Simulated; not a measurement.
## Collinear magnetic orders of Gd2CCl: cost of one run

PBEsol with U = 6 eV on Gd f; plane-wave spin-polarised DFT, collinear, default PAW files, self-consistent single point. The cell holds 4 atoms.

input.yaml reads:

```yaml
crystal:
  lattice:
    - [1.8485340378, 1.0672516243, 6.8577207822]
    - [-1.8485340378, 1.0672516243, 6.8577207822]
    - [0.0, -2.1345032486, 6.8577207822]
  atoms:
    - { symbol: Gd, position: [0.77051407, 0.77051407, 0.77051407], spin: 7.0 }
    - { symbol: Gd, position: [0.22948593, 0.22948593, 0.22948593], spin: 7.0 }
    - { symbol: C, position: [0.5, 0.5, 0.5] }
    - { symbol: Cl, position: [0.0, 0.0, 0.0] }
magnetization:
  spin_polarized: true
kpoints:
  mp_grid: { grid: [12, 12, 12] }
hamiltonian:
  xc: pbesol
  hubbard: { sites: [{ species: Gd, l: f, u_eff: 6.0 }] }
scf:
  occupations: { method: fermi_dirac, width: 0.1 }
  lower_state_search: "off"
checkpoint:
  write: ground.run
  compress: false
  write_wavefunctions: false
  write_every: 100000
```

Command:

```sh
> dft run input.yaml --threads 2 --pin off --max-ram 5120MiB --backend cpu --events-out ev --progress --plain --runs-dir out
```

The cutoff in use is 420 eV. For reference, a run of the same kind (8 atoms, 242 k-points, 74 bands, 3,155 plane waves and two spins; 16 SCF cycles) took 2.3 min and 4.1 GiB on the same hardware.

**Question.** How long does this run take on 2 threads of Arm Neoverse V2, shared host, and how much memory does it need?

A cutoff of 420 eV is a sphere of radius 10.5 Å⁻¹, so a cell of 81 Å³ holds about V·G³/6π² = 1,586 plane waves. Symmetry cuts the 12×12×12 mesh from 1728 to 189 points. The run has 189 k-points, 37 bands, 1,571 plane waves and two spins. Taking the work of a cycle as k-points × spins × bands × plane waves, that is 0.19 times the reference, or 27 s at the reference's 16 cycles. The run needed as many. One copy of the wavefunctions takes 0.33 GiB at 16 bytes a coefficient, against 1.7 GiB in the reference; grids, projectors and work arrays come on top. Measured: about 44 s, with a peak of 1.2 GiB. The run took longer than this simple count says.

[Logs and program files are shortened in this print: banners, set-up blocks, solver, clock and traceback lines can be left out without a mark of their own.]

[Logs are printed without paths, hosts, clocks, repeated set-up lines and the standing remarks that a program may print on its own settings, such as how far it seeks lower states.]

[Hosts, paths, dates, database ids (printed as entryN), source tags and the programs' standing remarks are cut or masked in the printed files.]

[Where a cell is said to come from a database of computed structures, the database is the Materials Project.]
